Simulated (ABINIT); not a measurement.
## TaNbAg2O6 (P4/mmm): G0W0 on several meshes in ABINIT

Wanted: mesh dependence and cost of G0W0 for TaNbAg2O6 (P4/mmm).

Calculated with ABINIT 10.8.3; LDA and many-body steps on it, plane waves.

This is a report of a sequence of runs, with most program output left out.

### Step 1. Set-up

It takes space group P4/mmm (No. 123, tetragonal). The conventional cell has a = 4.009 Å, b = 4.009 Å, c = 8.022 Å, α = 90.00°, β = 90.00°, γ = 90.00°. Nearest to Ta lie 6 O at 1.99 to 2.00 Å. Nb has 6 O at 2.00 to 2.02 Å nearest. Nearest to Ag lie 12 O at 2.83 to 2.84 Å. Nearest to O lie 2 Nb at 2.00 Å. Nearest to O lie 2 Ta at 2.00 Å. Nearest to O lie 1 Ta at 1.99 Å and 1 Nb at 2.02 Å. Farther neighbours and most contacts between anions are not listed.

The cell and positions are those that the Materials Project relaxed with its own functionals (PBE, PBE+U or r2SCAN), kept fixed. Spin-orbit coupling is left out unless a step names it.

### Step 2. Empty states on the mesh, 2×2×1 mesh, 283 bands

This step: ABINIT 10.8.3; DFT, LDA, plane waves, norm-conserving pseudopotentials.

The sums over transitions need many empty states on a uniform mesh; this step solves for them.

Contents of run.abi:

```
acell 3*1.0 Angstrom
rprim 
  4.008597000000 0.000000000000 0.000000000000
  0.000000000000 4.008597000000 0.000000000000
  0.000000000000 0.000000000000 8.022233000000
ntypat 4
znucl 73 41 47 8
natom 10
typat 1 2 3 3 4 4 4 4 4 4
xred 
  0.500000000000 0.500000000000 0.500000000000
  0.500000000000 0.500000000000 0.000000000000
  0.000000000000 0.000000000000 0.750000000000
  0.000000000000 0.000000000000 0.250000000000
  0.500000000000 0.000000000000 0.000000000000
  0.500000000000 0.000000000000 0.500000000000
  0.500000000000 0.500000000000 0.748523000000
  0.500000000000 0.500000000000 0.251477000000
  0.000000000000 0.500000000000 0.000000000000
  0.000000000000 0.500000000000 0.500000000000
pp_dirpath "pseudos"
pseudos "Ta.upf, Nb.upf, Ag.upf, O.upf"
ecut 39
ngkpt 2 2 1
nshiftk 1
shiftk 0 0 0
kptopt 1
chksymbreak 0
iscf -2
irdden 1
istwfk *1
nband 283
nbdbuf 24
tolwfr 1e-09
nstep 60
prtvol 0
indata_prefix "in"
outdata_prefix "out"
tmpdata_prefix "tmp"
```

On the command line:

```
$ OMP_NUM_THREADS=1 mpirun -n 4 abinit run.abi > log
```

Wall time 5.4 min (4 MPI ranks of Arm Neoverse N1, shared host); peak memory 0.49 GiB; 21 min of CPU time.

Numbers from this step:

* gap: 1.353 eV
* k of the valence top: 0.5, 0, 0
* k of the conduction bottom: 0, 0, 0
* least direct gap: 1.543 eV
* k points computed: 3
* lowest point of the top converged band, above the valence top: 72.3918 eV

On this mesh the gap is 1.353 eV.

The density comes from a self-consistent run that is not shown.

### Step 3. Screening, 2×2×1 mesh, 135 bands, screening to 114.3 eV

The RPA dielectric matrix is built and inverted for each q.

This step: RPA screening on LDA, plane waves, norm-conserving pseudopotentials.

Changes to run.abi since step 2:

```diff
@@ -28,10 +28,11 @@
 chksymbreak 0
-iscf -2
-irdden 1
 istwfk *1
-nband 283
-nbdbuf 24
-tolwfr 1e-09
-nstep 60
-prtvol 0
+occopt 1
+irdwfk 1
+optdriver 3
+nband 135
+ecuteps 4.2
+inclvkb 2
+awtr 1
+symchi 1
 indata_prefix "in"
```

Run time: 98 s. Hardware: 4 MPI ranks; peak memory 1.9 GiB.

Numbers from this step:

| Item | Value |
| --- | --- |
| ε∞ with local fields, on this mesh, along the program's q direction | 14.72 |
| the same without local fields | 15.49 |
| plasma frequency | 32.71 eV |
| plane waves in the screening matrix | 353 |

Local fields lower ε∞ by 5 %. On a Γ-centred mesh this coarse the value itself is usually too large, while a short band sum pulls it down.

### Step 4. 2×2×1

The self-energy is evaluated for the states that the input lists, and the levels follow from it, in one-shot runs by the linearised quasiparticle equation.

This step: G0W0 on LDA, plane waves, norm-conserving pseudopotentials.

Changes to run.abi since step 3:

```diff
@@ -31,8 +31,17 @@
 irdwfk 1
-optdriver 3
+optdriver 4
 nband 135
+gwcalctyp 0
+ecutsigx 39
+symsigma 1
+nkptgw 2
+kptgw 
+  0.5000000000 0.0000000000 0.0000000000
+  0.0000000000 0.0000000000 0.0000000000
+bdgw 
+  49 52
+  49 52
 ecuteps 4.2
-inclvkb 2
-awtr 1
-symchi 1
+irdscr 1
+ppmodel 1
 indata_prefix "in"
```

The job ended after 21 s (4 MPI ranks; peak memory 1.1 GiB; 84 s of CPU time).

Numbers from this step:

```
G0W0 gap on the points computed              : 2.318 eV
starting gap on the mesh                     : 1.353 eV
k of the valence top                         : 0.5, 0, 0
k of the conduction bottom                   : 0, 0, 0
Z at the valence top                         : 0.766
Z at the conduction bottom                   : 0.826
least direct G0W0 gap on the computed points : 2.816 eV
```

The gap on the mesh goes from 1.35 eV to 2.32 eV, a correction of +0.97 eV.

### Step 5. Empty states on the mesh, 4×4×2 mesh, 147 bands

This step: DFT, LDA, plane waves, norm-conserving pseudopotentials.

Changes to run.abi since step 4:

```diff
@@ -23,3 +23,3 @@
 ecut 39
-ngkpt 2 2 1
+ngkpt 4 4 2
 nshiftk 1
@@ -28,20 +28,10 @@
 chksymbreak 0
+iscf -2
+irdden 1
 istwfk *1
-occopt 1
-irdwfk 1
-optdriver 4
-nband 135
-gwcalctyp 0
-ecutsigx 39
-symsigma 1
-nkptgw 2
-kptgw 
-  0.5000000000 0.0000000000 0.0000000000
-  0.0000000000 0.0000000000 0.0000000000
-bdgw 
-  49 52
-  49 52
-ecuteps 4.2
-irdscr 1
-ppmodel 1
+nband 147
+nbdbuf 12
+tolwfr 1e-09
+nstep 60
+prtvol 0
 indata_prefix "in"
```

Run time: 5.4 min. Hardware: 4 MPI ranks; peak memory 0.67 GiB; 21 min of CPU time.

Numbers from this step:

- gap: 1.353 eV
- k of the valence top: 0.5, 0, 0
- k of the conduction bottom: 0, 0, 0
- least direct gap: 1.543 eV
- k points computed: 12
- lowest point of the top converged band, above the valence top: 37.75 eV

On this mesh the gap is 1.353 eV.

### Step 6. Screening, 4×4×2 mesh, 135 bands, screening to 114.3 eV

This step: RPA screening on LDA, plane waves, norm-conserving pseudopotentials.

Changes to run.abi since step 5:

```diff
@@ -28,10 +28,11 @@
 chksymbreak 0
-iscf -2
-irdden 1
 istwfk *1
-nband 147
-nbdbuf 12
-tolwfr 1e-09
-nstep 60
-prtvol 0
+occopt 1
+irdwfk 1
+optdriver 3
+nband 135
+ecuteps 4.2
+inclvkb 2
+awtr 1
+symchi 1
 indata_prefix "in"
```

Wall time 13 min (4 MPI ranks); peak memory 4.4 GiB.

This step gave:

```yaml
eps_infinity_with_local_fields_on_this_mesh_along_the_program_s_q_direction: 8.028
the_same_without_local_fields: 8.364
plasma_frequency: 32.71 eV
plane_waves_in_the_screening_matrix: 353
```

### Step 7. 4×4×2

This step: G0W0 on LDA, plane waves, norm-conserving pseudopotentials.

Changes to run.abi since step 6:

```diff
@@ -31,8 +31,17 @@
 irdwfk 1
-optdriver 3
+optdriver 4
 nband 135
+gwcalctyp 0
+ecutsigx 39
+symsigma 1
+nkptgw 2
+kptgw 
+  0.5000000000 0.0000000000 0.0000000000
+  0.0000000000 0.0000000000 0.0000000000
+bdgw 
+  49 52
+  49 52
 ecuteps 4.2
-inclvkb 2
-awtr 1
-symchi 1
+irdscr 1
+ppmodel 1
 indata_prefix "in"
```

Run time: 64 s. Hardware: 4 MPI ranks; peak memory 2.9 GiB.

Numbers from this step:

```yaml
g0w0_gap_on_the_points_computed: 2.565 eV
starting_gap_on_the_mesh: 1.353 eV
k_of_the_valence_top: 0.5, 0, 0
k_of_the_conduction_bottom: 0, 0, 0
z_at_the_valence_top: 0.77
z_at_the_conduction_bottom: 0.835
least_direct_g0w0_gap_on_the_computed_points: 2.998 eV
```

Against G0W0 in ABINIT (2×2×1 mesh, 135 bands, screening to 114.3 eV, Godby-Needs plasmon pole), the gap moves by +0.247 eV.

### Step 8. Side by side

Times are wall times on 4 MPI ranks of Arm Neoverse N1, shared host, good to a factor of about two. A run's time includes the screening step that it read.

```
  run   mesh  bands  screening cutoff (eV)  DFT gap (eV)  gap on the mesh (eV)  direct (eV)  ε∞ used    time
2×2×1  2×2×1    135                  114.3         1.353                 2.318        2.816    14.72   2 min
4×4×2  4×4×2    135                  114.3         1.353                 2.565        2.998     8.03  14 min
```

### Step 9. Outcome

| Item | Value |
| --- | --- |
| 2×2×1 | 2.318 eV |
| 4×4×2 | 2.565 eV |
| known limits | not at the basis limit; d shell near the gap, gap tends to lie low; no spin-orbit coupling; coarse k mesh |

**Reading.** 4×4×2: +0.247 eV against 2×2×1. Bands and cutoff are finite, so the gap is not at the basis limit. The miss can reach some tenths of an eV and take either sign; the mesh is an error of its own. In the G0W0 runs levels were corrected at 2 k points alone, so a gap called «on the mesh» is the least over those, and an edge elsewhere would be missed. The 2×2×1 mesh is coarse for this cell, which bears on the long-range parts of exchange and screening. A d shell, filled or nearly so, lies near the gap. One-shot GW converges very slowly in bands there, not always from below, and on a semilocal start the gap tends to come out low; starts rich in exact exchange can overshoot instead. The many-body steps are scalar-relativistic: spin-orbit coupling is not in them.

[Paths, hosts, dates, memory and timing lines, banners, echoed tables and standing remarks are left out of the program output.]

[Logs are printed without paths, hosts, clocks, repeated set-up lines and the standing remarks that a program may print on its own settings, such as how far it seeks lower states.]

[Runs of the session that timed out or met a known fault of the program may be left out.]

[Hosts, paths, dates, database ids (printed as entryN), source tags and the programs' standing remarks are cut or masked in the printed files.]

[G0W0 gaps are taken among the corrected bands and points alone; a level outside them can change the order at an edge.]

[Where the unnamed code stands beside ABINIT at settings called matched, ABINIT's density can come from a denser mesh and the files from another edition; pairs whose starting gaps differed by over 0.03 eV were left out, so agreement reads better than it is.]
